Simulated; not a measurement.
# From LDA to G0W0: CaTiO3 (Perovskite), part 2 of 2

Aim: the quasiparticle gap of CaTiO3 (Perovskite), starting from LDA.

LDA, then G0W0 on it, plane waves, PAW. Known limits of the many-body steps: finite bands, screening cutoff and k mesh; no spin-orbit coupling in G0W0.

So far. Step 2 (Bands along the symmetry lines): Over mesh and path the gap is 2.337 eV, direct, at k = Γ.

In doubt: masses and optical values from hybrid runs of this build are listed as unsure (in some of the runs), which bears on the screening that GW takes from such a start.

### Step 3. One-shot GW

G0W0 replaces the xc potential by a self-energy built once from the orbitals of the start. Levels are corrected in the window of bands that the input names, at points of the mesh.

This step: G0W0 on LDA, plane waves, PAW.

Contents of input.yaml:

```yaml
crystal:
  lattice:
    - [5.44, 0.0, 0.0]
    - [0.0, 7.639, 0.0]
    - [0.0, 0.0, 5.38]
  atoms:
    - { symbol: Ca, position: [0.0356, 0.25, 0.00648] }
    - { symbol: Ca, position: [0.9644, 0.75, 0.99352] }
    - { symbol: Ca, position: [0.4644, 0.75, 0.50648] }
    - { symbol: Ca, position: [0.5356, 0.25, 0.49352] }
    - { symbol: Ti, position: [0.5, 0.0, 0.0] }
    - { symbol: Ti, position: [0.5, 0.5, 0.0] }
    - { symbol: Ti, position: [0.0, 0.0, 0.5] }
    - { symbol: Ti, position: [0.0, 0.5, 0.5] }
    - { symbol: O, position: [0.9839, 0.25, 0.5711] }
    - { symbol: O, position: [0.0161, 0.75, 0.4289] }
    - { symbol: O, position: [0.5161, 0.75, 0.0711] }
    - { symbol: O, position: [0.4839, 0.25, 0.9289] }
    - { symbol: O, position: [0.2888, 0.0373, 0.2897] }
    - { symbol: O, position: [0.7112, 0.5373, 0.7103] }
    - { symbol: O, position: [0.2112, 0.9627, 0.7897] }
    - { symbol: O, position: [0.7888, 0.4627, 0.2103] }
    - { symbol: O, position: [0.7112, 0.9627, 0.7103] }
    - { symbol: O, position: [0.2888, 0.4627, 0.2897] }
    - { symbol: O, position: [0.7888, 0.0373, 0.2103] }
    - { symbol: O, position: [0.2112, 0.5373, 0.7897] }
kpoints:
  mp_grid: { grid: [4, 2, 4] }
hamiltonian:
  xc: lda
scf:
  occupations: { method: fixed }
gw:
  n_empty_bands: 932
  ecut_chi: 150.0
  qp_bands: [v4, c4]
  qp_kpoints: band_edges
  screening: { model: contour_deformation }
```

On the command line:

```
$ dft run input.yaml --threads 8 --pin off --max-ram 55296MiB --backend cuda --events-out ev --progress --plain --runs-dir out --devices 1 --max-vram 24GiB
```

Numbers of over 12 decimals in the logs are rounded to 6 here.

The log of the run:

```text
GPUs: using 1 of 1 available (devices: 1).
[...]
concurrent solve slots: 6 of 8 are kept, ahead of what memory takes: no pass of the eigensolver takes more rounds on 6
[...]
GPU FFT provider: cuFFT
GPU libraries: cuBLAS 13.8.2, cuFFT 12.4.0, cuSOLVER 12.3.4
Crystal: 20 atoms, lattice volume = 223.572 Å³
Basis set: ecut = 420 eV, 4351 PW (Γ)
Bands: 100, of which v1, the nominal top of the filled ones, is band 80 counted from 1 (79 counted from 0)
Symmetry: 8 space group operations
[...]
k-points: 18 of 32
[...]
GPU buffer pool allocated for 77760 grid points (all kernels)
[...]
SCF iter   1: F=—  HF=-23590.719344 eV  |F-HF|=—  |Δ(HF+E_count)|=         —  Δρ=2.01e-2  dr2=8.55e-1  ethr=1.77e-3  ⟨swp⟩=4.1  Hψ=6317  notcnv=0  defer=286
[...]
SCF iter   8: F=-23590.529472 eV  HF=-23590.529472 eV  |F-HF|=2.44e-8  |Δ(HF+E_count)|=   1.34e-7  Δρ=4.55e-6  dr2=5.69e-8  ethr=6.25e-11  ⟨swp⟩=11.4  Hψ=8095  notcnv=0
SCF 1 converged in 8 iterations: F = -23590.529472 eV  dr2 = 5.69e-8
[...]
NSCF: frozen V_eff on 18 k-points
the band table was solved once the SCF had ended and its energy, with any forces and stress, was formed, with the checks that follow a solve (6713 applications of the Hamiltonian). They found nothing against the state; the energy, forces and stress were not computed again (output.eigenvalues in the input reference)
[...]
G₀W₀ screening: q 1/18
[... further progress lines ...]
SCF converged after 8 iterations
Free energy (F): -23590.529472 eV
[...]
Internal energy: -23590.529472 eV  (E = F + TS)
E sigma→0 (E₀):  -23590.529472 eV
Fermi energy:    8.668757 eV
[...]
--- Band table (eV; the first three rows and the last of 18) ---
  k-point 0: bands = [... 76 lower, 8.5844, 8.6160, 8.6427, 8.6688, 11.0024, 11.0094, 11.0906, 11.2290, ... 16 higher]
  k-point 1: bands = [... 76 lower, 8.4735, 8.5109, 8.5138, 8.5848, 11.3194, 11.3624, 11.5250, 11.6407, ... 16 higher]
  k-point 2: bands = [... 76 lower, 8.2450, 8.2450, 8.3980, 8.3980, 11.9601, 11.9601, 11.9960, 11.9960, ... 16 higher]
  k-point 17: bands = [... 76 lower, 8.3373, 8.3373, 8.3373, 8.3373, 11.9942, 11.9942, 11.9942, 11.9942, ... 16 higher]
--- G₀W₀: contour deformation, 7 samples at zero and on the imaginary axis and 1 off it, 32 q-points, 932 empty bands' worth ---
  eigenvalues of the whole cell's RPA ε∞ on this k-mesh (on a slab, of 1 + 4πα/V) = 6.2154, 6.3271, 6.4713; static W/v taken at q = 0 is 0.157154
  gw.qp_kpoints: band_edges: 18 of 18 stored k-points solved, in 1 pass; an edge of the gap read off the rows below is read off those points alone
    ik  band        ε_KS         Σx   Σc(E_QP)       V_xc       Z   E_QP_lin       E_QP  E_QP is
     0    77      8.5844   -26.1137     4.3520   -21.4714  0.7252     8.2926     8.2942  root
     0    78      8.6160   -25.7956     4.6168   -20.8677  0.7137     8.3028     8.3049  root
     0    79      8.6427   -26.1834     4.3636   -21.5288  0.7248     8.3502     8.3518  root
     0    80      8.6688   -26.1982     4.3417   -21.5714  0.7258     8.3822     8.3837  root
     0    81     11.0024   -12.8215    -6.7450   -21.0382  0.7352    12.5213    12.4741  root
     0    82     11.0094   -13.2284    -6.5356   -21.1955  0.7337    12.4844    12.4409  root
     0    83     11.0906   -13.0603    -6.6815   -21.1934  0.7329    12.5881    12.5422  root
     0    84     11.2290   -13.1644    -6.9917   -21.6359  0.7272    12.7598    12.7087  root
     1    77      8.4735   -25.4605     4.5357   -20.6177  0.7145     8.1644     8.1664  root
     1    78      8.5109   -25.3759     4.4801   -20.5951  0.7151     8.2083     8.2102  root
     1    79      8.5138   -25.3684     4.4735   -20.5956  0.7168     8.2125     8.2144  root
     1    80      8.5848   -25.8604     4.5965   -20.9505  0.7156     8.2694     8.2715  root
     1    81     11.3194   -13.4133    -6.6314   -21.4822  0.7285    12.8046    12.7569  root
     1    82     11.3624   -13.7078    -6.4757   -21.5844  0.7265    12.8083    12.7633  root
     1    83     11.5250   -13.4265    -6.6969   -21.5507  0.7252    13.0008    12.9524  root
     1    84     11.6407   -13.7106    -6.9214   -22.0770  0.7192    13.1382    13.0858  root
     2    77      8.2450   -25.2372     4.5543   -20.3679  0.7113     7.9277     7.9300  root
     2    78      8.2450   -25.2372     4.5543   -20.3679  0.7113     7.9277     7.9300  root
     2    79      8.3980   -25.3746     4.4824   -20.5816  0.7140     8.0853     8.0874  root
     2    80      8.3980   -25.3746     4.4824   -20.5816  0.7140     8.0853     8.0874  root
     2    81     11.9601   -14.0703    -6.8349   -22.3252  0.7134    13.4361    13.3801  root
     2    82     11.9601   -14.0703    -6.8349   -22.3252  0.7134    13.4361    13.3801  root
     2    83     11.9960   -14.3876    -6.6769   -22.4489  0.7115    13.4337    13.3804  root
     2    84     11.9960   -14.3876    -6.6769   -22.4489  0.7115    13.4337    13.3804  root
     3    77      8.4736   -25.9382     4.3729   -21.2734  0.7223     8.1800     8.1817  root
     3    78      8.4736   -25.9382     4.3729   -21.2734  0.7223     8.1800     8.1817  root
     3    79      8.5644   -25.5871     4.5219   -20.7696  0.7157     8.2670     8.2688  root
     3    80      8.5644   -25.5871     4.5219   -20.7696  0.7157     8.2670     8.2688  root
     3    81     11.1307   -13.1096    -6.8221   -21.3966  0.7307    12.6436    12.5956  root
     3    82     11.1307   -13.1096    -6.8221   -21.3966  0.7307    12.6436    12.5956  root
     3    83     11.8987   -14.0386    -6.6664   -22.1129  0.7168    13.3582    13.3066  root
     3    84     11.8987   -14.0386    -6.6664   -22.1129  0.7168    13.3582    13.3066  root
     4    77      8.3732   -25.4078     4.4411   -20.6699  0.7158     8.0745     8.0764  root
     4    78      8.3732   -25.4078     4.4411   -20.6699  0.7158     8.0745     8.0764  root
     4    79      8.5262   -25.5421     4.5247   -20.7108  0.7153     8.2176     8.2195  root
     4    80      8.5262   -25.5421     4.5247   -20.7108  0.7153     8.2176     8.2195  root
     4    81     11.5802   -13.6041    -6.7714   -21.8063  0.7224    13.0607    13.0110  root
     4    82     11.5802   -13.6041    -6.7714   -21.8063  0.7224    13.0607    13.0110  root
     4    83     12.0236   -13.8649    -6.8953   -22.1799  0.7139    13.4980    13.4432  root
     4    84     12.0236   -13.8649    -6.8953   -22.1799  0.7139    13.4980    13.4432  root
[...]
16    81     12.0977   -14.1087    -6.9229   -22.4456  0.7105    13.5673    13.5116  root
    16    82     12.0977   -14.1087    -6.9229   -22.4456  0.7105    13.5673    13.5116  root
    16    83     12.0977   -14.1087    -6.9229   -22.4456  0.7105    13.5673    13.5116  root
    16    84     12.0977   -14.1087    -6.9229   -22.4456  0.7105    13.5673    13.5116  root
    17    77      8.3373   -25.3215     4.5389   -20.4654  0.7125     8.0178     8.0200  root
    17    78      8.3373   -25.3215     4.5389   -20.4654  0.7125     8.0178     8.0200  root
    17    79      8.3373   -25.3215     4.5389   -20.4654  0.7125     8.0178     8.0200  root
    17    80      8.3373   -25.3215     4.5389   -20.4654  0.7125     8.0178     8.0200  root
    17    81     11.9942   -14.2726    -6.8105   -22.4927  0.7119    13.4577    13.4038  root
    17    82     11.9942   -14.2726    -6.8105   -22.4927  0.7119    13.4577    13.4038  root
    17    83     11.9942   -14.2726    -6.8105   -22.4927  0.7119    13.4577    13.4038  root
    17    84     11.9942   -14.2726    -6.8105   -22.4927  0.7119    13.4577    13.4038  root
```

Wall time 51 s (1 × NVIDIA H100 80GB HBM3 with 8 threads of AMD EPYC 7R13 (Zen 3), shared host); peak memory 5.1 GiB.

This step gave:

- bands summed: 1012
- RPA ε∞ on this mesh (eigenvalues): 6.215, 6.327, 6.471
- plane waves in the screening matrix: 923
- q-points in the mesh: 32
- G0W0 gap over the corrected points: 4.057 eV
- k of the valence top: 0, 0, 0
- k of the conduction bottom: 0, 0, 0
- starting gap on the mesh: 2.334 eV
- Z at the valence top: 0.7258
- Z at the conduction bottom: 0.7337
- least direct G0W0 gap over the corrected points: 4.057 eV

Over all 18 irreducible mesh points the G0W0 gap is 4.057 eV, direct, at k = Γ. The LDA gap of this run on the mesh is 2.334 eV. Other states bound it: the two that bound the G0W0 gap lie 2.341 eV apart in LDA, so state for state the correction is 4.057 − 2.341 = +1.716 eV, while gap against gap it is 4.057 − 2.334 = +1.723 eV. The start of this run differs from the step before in mesh (4×4×4 and 4×2×4).

Labels follow the order of the start: v1 is the top filled band, c1 the lowest empty one; levels that stay degenerate share a row, the window can cut a multiplet, doubted levels are not marked in this list, bands outside the window were not corrected, and the list may be a part of the corrected levels. The levels before and after the correction (eV, zero at the valence-band top of each column):

|  | conduction bottom | valence top |
| --- | --- | --- |
| Kohn-Sham | 2.33 | 0.00 |
| G0W0 | 4.06 | 0.00 |

```csv
,level,occupation,energy (eV)
Kohn-Sham,Γ v4,2,-0.084
Kohn-Sham,Γ v3,2,-0.053
Kohn-Sham,Γ v2,2,-0.026
Kohn-Sham,Γ v1,2,0.000
Kohn-Sham,Γ c1,0,2.334
Kohn-Sham,Γ c2,0,2.341
Kohn-Sham,Γ c3,0,2.422
Kohn-Sham,Γ c4,0,2.560
G0W0,Γ v4,2,-0.089
G0W0,Γ v3,2,-0.079
G0W0,Γ v2,2,-0.032
G0W0,Γ v1,2,0.000
G0W0,Γ c1,0,4.090
G0W0,Γ c2,0,4.057
G0W0,Γ c3,0,4.159
G0W0,Γ c4,0,4.325
```

The parts of the quasiparticle energy for the two states that bound the G0W0 gap, in eV on the run's own scale (QP = start + Σx + Σc − Vxc, with Σc at the quasiparticle energy):

```csv
edge,k,band,start,Σx,Σc,Vxc,Z,QP
valence top,Γ,80,8.669,−26.198,4.342,−21.571,0.726,8.384
conduction bottom,Γ,82,11.009,−13.228,−6.536,−21.195,0.734,12.441
```

### Step 4. Side by side

Each gap is the least one over the points named; times are wall times on shared hosts, not benchmarks. A G0W0 time includes the run's own self-consistent start. Rows marked * are further runs, not shown as steps, whose inputs differ from the G0W0 step on the same start in the columns given; solver thresholds can differ too. Rows marked ? have an edge level that the program doubts.

```
     level   mesh       files, cutoff   bands summed, screening                          points  gap (eV)  valence top  conduction bottom  least direct gap (eV)   time
       LDA  4×4×4  soft_2 PAW, 420 eV                         -                   mesh and path     2.337            Γ                  Γ                  2.337    3 s
G0W0@LDA*?  4×2×4  soft_2 PAW, 420 eV                233, 45 eV  all 18 irreducible mesh points     4.274            Γ                  Γ                  4.274   12 s
 G0W0@LDA*  4×2×4  soft_2 PAW, 420 eV                513, 90 eV  all 18 irreducible mesh points     4.039            Γ                  Γ                  4.039   20 s
  G0W0@LDA  4×2×4  soft_2 PAW, 420 eV              1012, 150 eV  all 18 irreducible mesh points     4.057            Γ                  Γ                  4.057   51 s
 G0W0@LDA*  2×2×2  soft_2 PAW, 420 eV                513, 90 eV   all 8 irreducible mesh points     3.974            Γ                  Γ                  3.974  5.6 s
 G0W0@LDA*  4×2×4  soft_2 PAW, 420 eV  513, 90 eV, plasmon pole  all 18 irreducible mesh points     4.092            Γ                  Γ                  4.092   38 s
```

### Step 5. Results

* LDA gap over mesh and path: 2.337 eV, direct, at k = Γ
* G0W0@LDA gap over all 18 irreducible mesh points: 4.057 eV, direct, at k = Γ
* GW settings: 4×2×4 mesh, 932 empty bands, screening to 150 eV
* known limits: finite bands, screening cutoff and k mesh; no spin-orbit coupling in G0W0

What this shows: Over all 18 irreducible mesh points the G0W0 gap is 4.057 eV, direct, at k = Γ. The LDA gap of this run on the mesh is 2.334 eV. Other states bound it: the two that bound the G0W0 gap lie 2.341 eV apart in LDA, so state for state the correction is 4.057 − 2.341 = +1.716 eV, while gap against gap it is 4.057 − 2.334 = +1.723 eV. The valence state moves by 8.384 − 8.669 = −0.285 eV and the conduction state by 12.441 − 11.009 = +1.432 eV, on the run's own scale; how far single levels stand from their limit in bands is not shown. Both edges that LDA shows over mesh and path lie at k points where levels were corrected. Levels at other points were not corrected, so a lower G0W0 gap elsewhere in the zone is not ruled out. From 233 bands and 45 eV to 1012 bands and 150 eV the gap moves by 4.057 − 4.274 = −0.217 eV (rung by rung 4.274, 4.039, 4.057 eV); bands and screening cutoff rise together, so their parts are not told apart. An edge row is in doubt in the run with 233 bands, so no limit is drawn and it is not known. With the 2×2×2 mesh in place of the 4×2×4 mesh and all else as in the G0W0@LDA row with 513 bands, the gap differs by 3.974 − 4.039 = −0.065 eV, and that of the start by 2.295 − 2.334 = −0.039 eV. With the plasmon pole model in place of the contour deformation model and all else as in the G0W0@LDA row with 513 bands, the gap differs by 4.092 − 4.039 = +0.053 eV. G0W0 on other starts in this series, not shown as steps and not all at these settings: 4.365 eV on HSE06 (4×2×4, soft_2 PAW, 513 bands, 90 eV) and 4.629 eV on PBE0 (4×2×4, soft_2 PAW, 513 bands, 90 eV). The G0W0 runs are scalar-relativistic. G0W0@LDA runs of this series with other atomic data on the same mesh, not shown as steps, give 4.036 eV (hard PAW, 930 eV, 513 bands, screening to 90 eV; the table's row with the same empty bands and screening cutoff has 4.039 eV); where bands and cutoffs differ too, the part of the files is not isolated.

[Paths, hosts, dates, memory and timing lines, banners, echoed tables and standing remarks are left out of the program output.]

[Logs are printed without paths, hosts, clocks, repeated set-up lines and the standing remarks that a program may print on its own settings, such as how far it seeks lower states.]

[Runs of the session that timed out or met a known fault of the program may be left out.]

[Cells called generated may have been cut or substituted from an entry of the Crystallography Open Database or the Materials Project.]

[Hosts, paths, dates, database ids (printed as entryN), source tags and the programs' standing remarks are cut or masked in the printed files.]

[Where an RPA ε∞ is given, it is that of the G0W0 mesh and is not shown converged in it. Names of k-points follow the symmetry that the program found, which can be lower than the space group named. Band edges on a path are those of the sampled points; other points can move an edge, and change direct to indirect where valleys lie close.]

[Hybrid gaps are those of their k-mesh and are not shown converged in it.]
